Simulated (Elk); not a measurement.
# CeSb: which magnetic order is lowest

Aim: find out whether CeSb carries moments, and which collinear order costs least.

Calculated with Elk 11.2.3 (patched build); PBE; all-electron APW+lo, Dirac cores, scalar-relativistic bands.

Report form: the programs' logs are mostly left out.

The database entry behind the starting cell differs from later determinations by our own check (about 0.3 % short), so it need not match the best structure at ambient conditions.

## Step 1: Starting point

Symmetry: Fm-3m, No. 225, cubic system. Conventional cell: a = 6.399 Å, b = 6.399 Å, c = 6.399 Å, α = 90.00°, β = 90.00°, γ = 90.00°. Nearest to Ce lie 6 Sb at 3.20 Å. Nearest to Sb lie 6 Ce at 3.20 Å. Farther neighbours are not listed.

## Step 2: Order 1, typed as ferro +

Parallel moments need no larger cell; this start tests for a ferromagnetic state only.

Moments are seeded by fields in the spheres (the last three columns under atoms), set against the wanted direction and reduced each loop.

The input, elk.in:

```
tasks
  0
  33
  73

xctype
  20

reducebf
  0.6

epsengy
  1e-05

maxscl
  100

rgkmax
  7.0

nempty
  12

swidth
  0.003

lmaxi
  3

spinpol
  .true.

sppath
  './'

avec
  0.00000000000 6.04617873574 6.04617873574
  6.04617873574 0.00000000000 6.04617873574
  6.04617873574 6.04617873574 0.00000000000

atoms
  2
  'Ce.in'
  1
  0.0000000000 0.0000000000 0.0000000000   0.000000 0.000000 -0.150000
  'Sb.in'
  1
  0.5000000000 0.5000000000 0.5000000000   0.000000 0.000000 0.000000

ngridk
  8 8 8

plot3d
  0 0 0
  1 0 0
  0 1 0
  0 0 1
  23 23 23
```

On the command line:

```bash
> OMP_NUM_THREADS=2 elk
```

Run time: 2.1 min. Hardware: 2 threads of Arm Neoverse V1, shared host; peak memory 0.24 GiB.

This step gave:

| Quantity | Value |
| --- | --- |
| density of states at the Fermi level | 7.324 states/eV/cell |
| moment between the spheres | 0.07093 μB |
| magnetization | 0.8364 μB |
| final state | ferromagnetic |
| largest moment | 0.7988 μB |

After 26 cycles the largest moment stands at 0.799 μB.

## Step 3: Order 2, typed as antiferro q=(0,1/2,1/2) +-

Another pattern of signs weighs the neighbour shells otherwise.

This order needs a doubled cell of 4 atoms. Its mesh is chosen so that both cells sample the same points.

The input, elk.in:

```
tasks
  0

xctype
  20

reducebf
  0.6

epsengy
  1e-05

maxscl
  100

rgkmax
  7.0

nempty
  12

swidth
  0.003

lmaxi
  3

spinpol
  .true.

sppath
  './'

avec
  0.00000000000 6.04617873574 6.04617873574
  12.09235747148 0.00000000000 12.09235747148
  12.09235747148 6.04617873574 6.04617873574

atoms
  2
  'Ce.in'
  2
  0.0000000000 0.0000000000 0.0000000000   0.000000 0.000000 -0.150000
  0.0000000000 0.5000000000 0.0000000000   0.000000 0.000000 0.150000
  'Sb.in'
  2
  0.5000000000 0.0000000000 0.5000000000   0.000000 0.000000 0.000000
  0.5000000000 0.5000000000 0.5000000000   0.000000 0.000000 0.000000

ngridk
  8 4 8
```

On the command line:

```bash
> OMP_NUM_THREADS=2 elk
```

Run time: 11 min. Hardware: 2 threads; peak memory 0.39 GiB; 22 min of CPU time.

Spin moment in the muffin-tin sphere by atom:

```tsv
atom	spin moment in the muffin-tin sphere (μB)
Ce1	0.778
Ce2	-0.778
Sb3	0.012
Sb4	-0.012
```

This step gave:

| Property | Result |
| --- | --- |
| density of states at the Fermi level | 15.48 states/eV/cell |
| moment between the spheres | 0 μB |
| magnetization | 0 μB |
| final state | antiferromagnetic |

It lies 5.65 meV a seeded atom over the first start, and its largest moment is 0.778 μB against 0.799 μB.

## Step 4: Run 3 (antiferro q=(0,0,1/2) +-)

An opposed order shows whether the pairs that it reverses prefer unlike signs.

This order needs a doubled cell of 4 atoms. Its mesh is chosen so that both cells sample the same points.

The input, elk.in:

```
tasks
  0

xctype
  20

reducebf
  0.6

epsengy
  1e-05

maxscl
  100

rgkmax
  7.0

nempty
  12

swidth
  0.003

lmaxi
  3

spinpol
  .true.

sppath
  './'

avec
  0.00000000000 6.04617873574 6.04617873574
  6.04617873574 0.00000000000 6.04617873574
  12.09235747148 12.09235747148 0.00000000000

atoms
  2
  'Ce.in'
  2
  0.0000000000 0.0000000000 0.0000000000   0.000000 0.000000 -0.150000
  0.0000000000 0.0000000000 0.5000000000   0.000000 0.000000 0.150000
  'Sb.in'
  2
  0.5000000000 0.5000000000 0.2500000000   0.000000 0.000000 0.000000
  0.5000000000 0.5000000000 0.7500000000   0.000000 0.000000 0.000000

ngridk
  8 8 4
```

On the command line:

```bash
> OMP_NUM_THREADS=2 elk
```

It took 13 min on 2 threads; peak memory 0.38 GiB; 26 min of CPU time.

Spin moment in the muffin-tin sphere by atom:

```tsv
atom	spin moment in the muffin-tin sphere (μB)
Ce1	0.788
Ce2	-0.788
Sb3	0.000
Sb4	0.000
```

Read from the output:

| Quantity | Value |
| --- | --- |
| density of states at the Fermi level | 15.33 states/eV/cell |
| moment between the spheres | 0 μB |
| magnetization | 0 μB |
| final state | antiferromagnetic |

It lies 4.73 meV a seeded atom over the first start, and its largest moment is 0.788 μB against 0.799 μB.

## Step 5: Order 4, typed as no spin polarisation

This run holds no moments, which gives a state to set the others against.

The input, elk.in:

```
tasks
  0

xctype
  20

epsengy
  1e-05

maxscl
  100

rgkmax
  7.0

nempty
  12

swidth
  0.003

lmaxi
  3

sppath
  './'

avec
  0.00000000000 6.04617873574 6.04617873574
  6.04617873574 0.00000000000 6.04617873574
  6.04617873574 6.04617873574 0.00000000000

atoms
  2
  'Ce.in'
  1
  0.0000000000 0.0000000000 0.0000000000   0.000000 0.000000 0.000000
  'Sb.in'
  1
  0.5000000000 0.5000000000 0.5000000000   0.000000 0.000000 0.000000

ngridk
  8 8 8
```

On the command line:

```bash
> OMP_NUM_THREADS=2 elk
```

It took 15 s on 2 threads; peak memory 0.1 GiB.

Numbers from this step:

* density of states at the Fermi level: 7.525 states/eV/cell
* final state: non-magnetic (no spin polarisation)

It lies 36.7 meV a seeded atom over the first start.

## Step 6: Another try

A slip in the input shows what the program catches and what it lets pass.

Changes to elk.in since step 2:

```diff
@@ -2,4 +2,2 @@
   0
-  33
-  73
 
@@ -15,3 +13,3 @@
 maxscl
-  100
+  60
 
@@ -31,2 +29,8 @@
   .true.
+
+spinsprl
+  .true.
+
+vqlss
+  0.5 0.5
 
@@ -51,8 +55 @@
   8 8 8
-
-plot3d
-  0 0 0
-  1 0 0
-  0 1 0
-  0 0 1
-  23 23 23
```

On the command line:

```bash
> OMP_NUM_THREADS=2 elk
```

The job ended after 0.07 s (2 threads; peak memory 0.05 GiB).

The program refused the input before any cycle.

The fault put into the input: a spiral wavevector with two numbers.

vqlss takes three components.

## Step 7: The states side by side

These are free energies at a smearing of 0.0816 eV, so its entropy term is in the differences. They are divided by the number of seeded atoms, so that cells of unlike size compare. Wavevectors q in the names are fractions of the reciprocal vectors of the first run's cell.

Orders:

```tsv
start	final state	typed order kept	energy over the lowest (meV a seeded atom)	largest sphere moment (μB)	net moment (μB a primitive cell)	DOS at the Fermi level (states/eV a primitive cell)	mesh matched	CPU time (s)
ferro +	ferromagnetic	yes	0	0.7988	0.8364	7.324	yes	249.4
antiferro q=(0,1/2,1/2) +-	antiferromagnetic	yes	5.646	0.778	0	7.738	yes	1299
antiferro q=(0,0,1/2) +-	antiferromagnetic	yes	4.733	0.7878	0	7.666	yes	1565
no spin polarisation	non-magnetic	-	36.74	0	0	7.525	yes	27.8
```

## Step 8: The lowest state with spin–orbit coupling

Orbital moments arise only with spin–orbit coupling, and measured moments hold them.

The run goes on from the saved lowest state, with the moments along the z axis of the cell.

Changes to elk.in since step 6:

```diff
@@ -1,3 +1,4 @@
 tasks
-  0
+  1
+  15
 
@@ -13,3 +14,3 @@
 maxscl
-  60
+  100
 
@@ -30,7 +31,7 @@
 
-spinsprl
+spinorb
   .true.
 
-vqlss
-  0.5 0.5
+cmagz
+  .true.
 
@@ -48,3 +49,3 @@
   1
-  0.0000000000 0.0000000000 0.0000000000   0.000000 0.000000 -0.150000
+  0.0000000000 0.0000000000 0.0000000000   0.000000 0.000000 -0.000150
   'Sb.in'
```

On the command line:

```bash
> OMP_NUM_THREADS=2 elk
```

The job ended after 5 min (2 threads; peak memory 0.25 GiB).

Read from the output:

```
density of states at the Fermi level : 7.322 states/eV/cell
moment between the spheres           : 0.06060 μB
magnetization                        : 0.7430 μB
final state                          : ferromagnetic
largest moment                       : 0.7109 μB
```

Orbital moment <L> in the sphere by atom:

```tsv
atom	x (μB)	y (μB)	z (μB)	size
Ce1	0.000	0.000	-0.837	0.837
Sb2	0.000	0.000	-0.001	0.001
```

## Step 9: What came out

```
lowest state found                                                   : ferromagnetic (typed ferro +)
largest site moment                                                  : 0.799 μB
next state                                                           : antiferromagnetic, 4.73 meV a seeded atom higher
energy gained by spin polarisation                                   : 36.7 meV a seeded atom
with spin–orbit coupling: largest spin moment and its orbital moment : 0.711 and -0.837 μB
```

The lowest state found is ferromagnetic, reached from the start ferro +, with moments up to 0.799 μB. The two lowest states lie so close that the mesh, the functional or spin–orbit coupling could swap them. Forming the largest moments gains far more than ordering them, so they should outlast the ordering temperature. The orbital moment is antiparallel to the spin, as Hund's third rule has it for a shell under half filled. Only 4 starts are shown; other collinear patterns, canted and longer-period orders are not. Open f shells have many stationary orbital fillings, so the state need not be the lowest, and spin-only moments miss the orbital part. Without a U the functional spreads the 4f electrons too much, so the state and its energies are unreliable.

[Logs and program files are shortened in this print: banners, set-up blocks, solver, clock and traceback lines can be left out without a mark of their own.]

[Logs are printed without paths, hosts, clocks, repeated set-up lines and the standing remarks that a program may print on its own settings, such as how far it seeks lower states.]

[Hosts, paths, dates, database ids (printed as entryN), source tags and the programs' standing remarks are cut or masked in the printed files.]

[Where a cell is said to come from a database of computed structures, the database is the Materials Project.]
